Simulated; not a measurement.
# Angle-resolved view of monolayer SnO, part 2 of 2

Aim: the bands that angle-resolved photoemission would see on monolayer SnO, and the vacuum level.

DFT, PBEsol, plane-wave PAW, default files, scalar-relativistic (the session's first sound run).

So far, gap on the k-mesh (eV): step 2 (relaxation) 2.54.

### Step 3. Bands by layer (continued)

The intensity has structure finer than the step of the table below, so its rows give means over 1 eV, whole bins alone (the curve runs from -22.5 to 1.41 eV). Peaks (eV: height): O K -7.1: 53.7, -2.4: 99.9, -0.7: 81.4; O K, E along x -7.1: 51.9, -4.8: 86.1, -2.4: 114, -0.8: 91.5; O K, E along y -7.1: 52.5, -4.8: 84.4, -2.4: 103, -0.8: 113; O K, E along z -7.1: 56.9, -4.1: 134, -0.2: 137.

Shapes are the site's partial DOS without matrix elements, which overweights lines from ligand s bands. The intensity by emission energy less the core level's binding energy, zero at the valence-band maximum; means over each step; values in % of the unpolarised maximum:

| emission energy less the core level's binding energy (eV) | O K | O K, E along x | O K, E along y | O K, E along z |
| --- | --- | --- | --- | --- |
| -21 | 0.866 | 0.944 | 0.925 | 0.729 |
| -20 | 1.85 | 1.98 | 1.96 | 1.62 |
| -19 | 0.493 | 0.560 | 0.563 | 0.356 |
| -18 | 0.544 | 0.702 | 0.737 | 0.194 |
| -17 | 0.555 | 0.710 | 0.778 | 0.179 |
| -16 | 0.298 | 0.349 | 0.366 | 0.181 |
| -15 | 0.237 | 0.255 | 0.254 | 0.203 |
| -14 | 0.268 | 0.283 | 0.278 | 0.243 |
| -13 | 0.331 | 0.350 | 0.341 | 0.303 |
| -12 | 0.437 | 0.465 | 0.450 | 0.396 |
| -11 | 0.625 | 0.675 | 0.647 | 0.551 |
| -10 | 1.02 | 1.14 | 1.08 | 0.846 |
| -9 | 2.54 | 3.19 | 2.83 | 1.61 |
| -8 | 15.6 | 21.4 | 18.1 | 7.22 |
| -7 | 42.6 | 43.8 | 44.1 | 40.0 |
| -6 | 25.8 | 30.0 | 30.0 | 17.5 |
| -5 | 70.2 | 69.1 | 69.9 | 71.7 |
| -4 | 83.7 | 62.9 | 61.5 | 127 |
| -3 | 84.4 | 79.7 | 74.3 | 99.1 |
| -2 | 71.4 | 89.1 | 83.4 | 41.6 |
| -1 | 67.8 | 79.7 | 96.3 | 27.5 |
| 0 | 37.8 | 20.4 | 22.9 | 70.1 |

Shapes are the site's partial DOS without matrix elements, which overweights lines from ligand s bands. Emission peaks, by row:

| line | energy (eV) | height (%) |
| --- | --- | --- |
| O K | -7.068 | 54 |
| O K | -4.718 | 89.28 |
| O K | -4.068 | 90.06 |
| O K | -3.468 | 83.78 |
| O K | -2.368 | 100 |
| O K | -1.318 | 60.16 |
| O K | -0.7179 | 81.69 |
| O K | -0.2179 | 63.92 |
| O K, E along x | -7.068 | 52.03 |
| O K, E along x | -6.318 | 33.89 |
| O K, E along x | -4.818 | 86.21 |
| O K, E along x | -4.018 | 69.05 |
| O K, E along x | -2.368 | 114.1 |
| O K, E along x | -1.318 | 76.21 |
| O K, E along x | -0.7679 | 92.02 |
| O K, E along y | -7.068 | 52.63 |
| O K, E along y | -4.818 | 84.72 |
| O K, E along y | -4.018 | 68.04 |
| O K, E along y | -3.168 | 70.36 |
| O K, E along y | -2.368 | 102.9 |
| O K, E along y | -1.318 | 90.27 |
| O K, E along y | -0.7679 | 113.6 |
| O K, E along z | -7.068 | 57.35 |
| O K, E along z | -4.068 | 133.8 |
| O K, E along z | -3.518 | 134.6 |
| O K, E along z | -2.868 | 100.3 |
| O K, E along z | -2.418 | 83.07 |
| O K, E along z | -0.1679 | 139 |

Recipe: projected DOS times atomic cross section and asymmetry factor (linear light, 10° from the polarisation), occupied states only, Fermi edge at 300 K, a Lorentzian width of 0.1 eV growing by 0.03 eV per eV of binding energy, and a resolution of 0.3 eV. Each atom is damped by exp[−depth/(λ cos θ)], θ = 45° from the normal, λ from the universal curve. Curves are cut 10 eV under the photon energy, above any shell that the free atom's threshold puts out of reach, or at the lower edge of the window: 11.2 eV at 21.2 eV, 22.5 eV at 100 eV, 22.5 eV at 250 eV, 22.5 eV at 1486.7 eV and 22.5 eV at 9251.7 eV. Matrix elements of the solid and inelastic losses aren't modelled, nor non-dipole terms, which matter above 3 keV.

How the area divides among the shells (%):

| shell | 21.2 eV | 100 eV | 250 eV | 1486.7 eV | 9251.7 eV |
| --- | --- | --- | --- | --- | --- |
| Sn 5s | 0.0 | 1.5 | 3.0 | 3.3 | 28.8 |
| Sn 5p | 8.8 | 0.2 | 0.9 | 1.6 | 6.2 |
| Sn 4d | 0.0 | 53.6 | 64.1 | 89.3 | 56.7 |
| O 2s | 0.0 | 12.5 | 17.5 | 5.3 | 8.2 |
| O 2p | 91.2 | 32.2 | 14.6 | 0.5 | 0.1 |

Cross sections used, in Mb an electron:

| shell | 21.2 eV | 100 eV | 250 eV | 1486.7 eV | 9251.7 eV |
| --- | --- | --- | --- | --- | --- |
| Sn 5s | 0.0091 | 0.032 | 0.010 | 6.1e-4 | 1.8e-5 |
| Sn 5p | 0.64 | 0.012 | 0.0049 | 3.7e-4 | 5.4e-6 |
| Sn 4d | - | 0.20 | 0.074 | 0.0037 | 1.0e-5 |
| O 2s | - | 0.26 | 0.059 | 9.4e-4 | 4.8e-6 |
| O 2p | 2.7 | 0.29 | 0.023 | 6.3e-5 | 5.3e-8 |

Regions along c: top from 9.7 to 14.1 Å, middle from 8.3 to 9.5 Å.

States with weight above 0.08 nearest the zero at S of the zone, within the window kept, -6.6 to 6.4 eV (levels that the program groups as degenerate share a row):

| E (eV) | weight, total | weight, top | weight, middle |
| --- | --- | --- | --- |
| -4.01 | 1.00 | 0.14 | 0.61 |
| -4.01 | 1.00 | 0.11 | 0.61 |
| -3.36 | 1.00 | 0.02 | 0.81 |
| -3.36 | 1.00 | 0.08 | 0.81 |
| -0.65 | 1.00 | 0.58 | 0.32 |
| -0.64 | 1.00 | 0.05 | 0.32 |
| 3.01 | 1.00 | 0.72 | 0.20 |
| 3.02 | 1.00 | 0.04 | 0.20 |
| 5.71 | 1.00 | 0.42 | 0.47 |
| 5.72 | 1.00 | 0.03 | 0.47 |

States with weight above 0.08 nearest the zero at Γ of the zone, within the window kept, -6.6 to 6.4 eV (levels that the program groups as degenerate share a row):

| E (eV) | weight, total | weight, top | weight, middle |
| --- | --- | --- | --- |
| -5.08 | 1.00 | 0.06 | 0.80 |
| -4.79 | 1.00 | 0.07 | 0.78 |
| -3.89 | 1.00 | 0.40 | 0.16 |
| -2.70 | 1.00 | 0.04 | 0.86 |
| -2.19 | 1.00 | 0.08 | 0.66 |
| -0.85 | 1.00 | 0.02 | 0.90 |
| -0.18 | 1.00 | 0.28 | 0.36 |
| 2.81 | 1.00 | 0.25 | 0.41 |
| 3.07 | 1.00 | 0.18 | 0.51 |
| 5.19 | 1.00 | 0.13 | 0.05 |

States with weight above 0.08 nearest the zero at N of the zone, within the window kept, -6.6 to 6.4 eV (levels that the program groups as degenerate share a row):

| E (eV) | weight, total | weight, top | weight, middle |
| --- | --- | --- | --- |
| -4.41 | 1.00 | 0.16 | 0.50 |
| -3.77 | 1.00 | 0.14 | 0.53 |
| -1.68 | 1.00 | 0.02 | 0.92 |
| -1.16 | 1.00 | 0.38 | 0.21 |
| -0.51 | 1.00 | 0.38 | 0.21 |
| -0.42 | 1.00 | 0.01 | 0.93 |
| 2.88 | 1.00 | 0.43 | 0.09 |
| 3.08 | 1.00 | 0.39 | 0.15 |
| 4.96 | 1.00 | 0.38 | 0.20 |
| 5.39 | 1.00 | 0.38 | 0.20 |

States with weight above 0.08 nearest the zero at P of the zone, within the window kept, -6.6 to 6.4 eV (levels that the program groups as degenerate share a row):

| E (eV) | weight, total | weight, top | weight, middle |
| --- | --- | --- | --- |
| -4.41 | 1.00 | 0.16 | 0.50 |
| -3.77 | 1.00 | 0.14 | 0.53 |
| -1.68 | 1.00 | 0.02 | 0.92 |
| -1.16 | 1.00 | 0.38 | 0.21 |
| -0.51 | 1.00 | 0.38 | 0.21 |
| -0.42 | 1.00 | 0.01 | 0.93 |
| 2.88 | 1.00 | 0.43 | 0.09 |
| 3.08 | 1.00 | 0.39 | 0.15 |
| 4.96 | 1.00 | 0.38 | 0.20 |
| 5.39 | 1.00 | 0.38 | 0.20 |

The largest force component on a free atom is 0.041 eV/Å, a little over the usual target of 0.03 eV/Å.

### Step 4. With spin–orbit coupling

This step: DFT, PBEsol, plane-wave PAW, default files, with spin-orbit coupling.

Spin–orbit coupling splits and shifts levels of heavy atoms, so the bands are solved again with spinors.

input.yaml reads:

```yaml
crystal:
  lattice:
    - [3.7986313322, 0.0, 0.0]
    - [0.507972433, 3.7645137808, 0.0]
    - [0.0, 0.0, 17.73552]
  atoms:
    - { symbol: Sn, position: [0.0150038108, 0.0150038108, 0.5669429412] }
    - { symbol: O, position: [1.0144012226, 0.5142943288, 0.5009255109] }
    - { symbol: O, position: [0.5142943288, 1.0144012226, 0.5009255109] }
    - { symbol: Sn, position: [0.5153006378, 0.5153006378, 0.4349679789] }
kpoints:
  mp_grid: { grid: [8, 8, 1] }
  band_path:
    path:
      - [[0.5, 0.0, 0.0], [0.0, 0.0, 0.0], [0.5, 0.5, 0.0]]
      - [[0.5, -0.5, 0.0], [0.0, 0.0, 0.0]]
    npoints: 20
scf:
  occupations: { method: fermi_dirac, width: 0.02 }
  n_extra_bands: 16
hamiltonian:
  xc: pbesol
  pseudopotentials: { kind: paw_fr }
output:
  forces: true
  write_potential: true
  volumetric_format: []
  fatbands: true
magnetization:
  noncollinear: true
  spin_orbit: true
```

Run with:

```
> dft run input.yaml --threads 4 --pin off --max-ram 10240MiB --backend cpu --events-out ev --progress --plain --runs-dir out
```

It took 1.7 min on 4 threads of Arm Neoverse V1, shared host; peak memory 1.5 GiB.

This step gave:

```
free energy                                                         : -13024.9395 eV
Fermi energy                                                        : -0.1755 eV
gap on the k-mesh                                                   : 2.571 eV
gap on the path                                                     : 2.488 eV
least direct gap on the path                                        : 2.570 eV
valence top on path                                                 : 0 eV
ionisation potential, upper face                                    : 5.375 eV
upper vacuum level less the lowest empty level (Kohn–Sham affinity) : 2.887 eV
ionisation potential, lower face                                    : 5.375 eV
```

The electronic bands at the labelled points (eV, zero at the valence-band maximum; v1 is the highest filled band, c1 the lowest empty one):

| point | v4 | v3 | v2 | v1 | c1 | c2 | c3 | c4 |
| --- | --- | --- | --- | --- | --- | --- | --- | --- |
| S | -0.64 | -0.64 | -0.64 | -0.64 | 3.01 | 3.01 | 3.02 | 3.02 |
| halfway | -1.33 | -1.33 | -0.13 | -0.12 | 3.76 | 3.76 | 3.95 | 3.96 |
| Γ | -0.85 | -0.85 | -0.17 | -0.17 | 2.81 | 2.81 | 3.06 | 3.06 |
| halfway | -0.61 | -0.61 | -0.32 | -0.32 | 3.86 | 3.86 | 4.56 | 4.56 |
| N | -0.51 | -0.51 | -0.43 | -0.43 | 2.87 | 2.87 | 3.07 | 3.07 |
| jump to P | -0.51 | -0.51 | -0.43 | -0.43 | 2.87 | 2.87 | 3.07 | 3.07 |
| halfway | -1.64 | -1.64 | 0.00 | 0.00 | 2.75 | 2.75 | 4.47 | 4.47 |
| Γ | -0.85 | -0.85 | -0.17 | -0.17 | 2.81 | 2.81 | 3.06 | 3.06 |

Side by side:

| quantity | this run | base run | difference |
| --- | --- | --- | --- |
| ionisation potential, upper face (eV) | 5.3749 | 5.3646 | 0.0103 |
| upper vacuum level less the lowest empty level (Kohn–Sham affinity) (eV) | 2.8869 | 2.8696 | 0.0173 |
| gap on the path (eV) | 2.4883 | 2.495 | -0.00670 |
| gap on the k-mesh (eV) | 2.5715 | 2.5790 | -0.00752 |

On this path the gap is indirect, 2.49 eV, with the valence top between P and Γ and the conduction bottom between P and Γ. The least direct gap is 2.57 eV.

### Step 5. Outcome

- ionisation potential: 5.36 eV
- electron affinity (Kohn–Sham): 2.87 eV

The valence top of monolayer SnO lies 5.36 eV below the vacuum and the lowest empty level 2.87 eV without spin–orbit coupling (5.37 and 2.89 eV with it). The gap on the path is indirect, between two points on the line from P to Γ; with spin–orbit coupling it is indirect, between two points on the line from P to Γ, 2.49 eV. At 21.2 eV the valence spectrum has its highest listed peaks within 10.8 eV at 0.7 eV (O 2p), 2.4 eV (O 2p), 3.5 eV (O 2p), 4.1 eV (O 2p) and 4.7 eV (O 2p). At 1486.7 eV the valence spectrum has its highest listed peaks within 13 eV at 0.2 eV (Sn 5s), 1.2 eV (Sn 5s), 4.1 eV (mixed, Sn 5s leading), 4.8 eV (mixed, Sn 5s leading) and 7.1 eV (Sn 5s), and the deeper Sn 4d line at 20.2 eV is higher still (without the spin–orbit splitting that a measurement shows). The shell named is the one with most of the intensity, cross sections included, not always the one with most states there. In the main run, from 1486.7 eV towards hard X-rays the Sn 5s share grows by 26 points, as its cross section falls more slowly with photon energy than those of the shells it gains on. With spin-orbit coupling on, the ionisation potential stays within 0.02 eV. The in-plane lattice is the parent's, not this functional's own, and band edges are sensitive to such strain. Where the k-mesh misses a band edge that the path finds, ionisation potential and affinity are moved to the path's edges (steps: bands and soc). Semilocal functionals put filled localised shells such as Sn 4d too near the top of the filled states. The affinity uses the Kohn–Sham gap, which is too small, so the true affinity is lower and the true ionisation potential usually higher.

[Logs are printed without paths, hosts, clocks, repeated set-up lines and the standing remarks that a program may print on its own settings, such as how far it seeks lower states.]

[Hosts, paths, dates, database ids (printed as entryN), source tags and the programs' standing remarks are cut or masked in the printed files.]

[Maps of the electrostatic potential energy from the program leave out the sawtooth potential of an applied field or a dipole correction, so their vacuum need not be flat; work functions include it.]
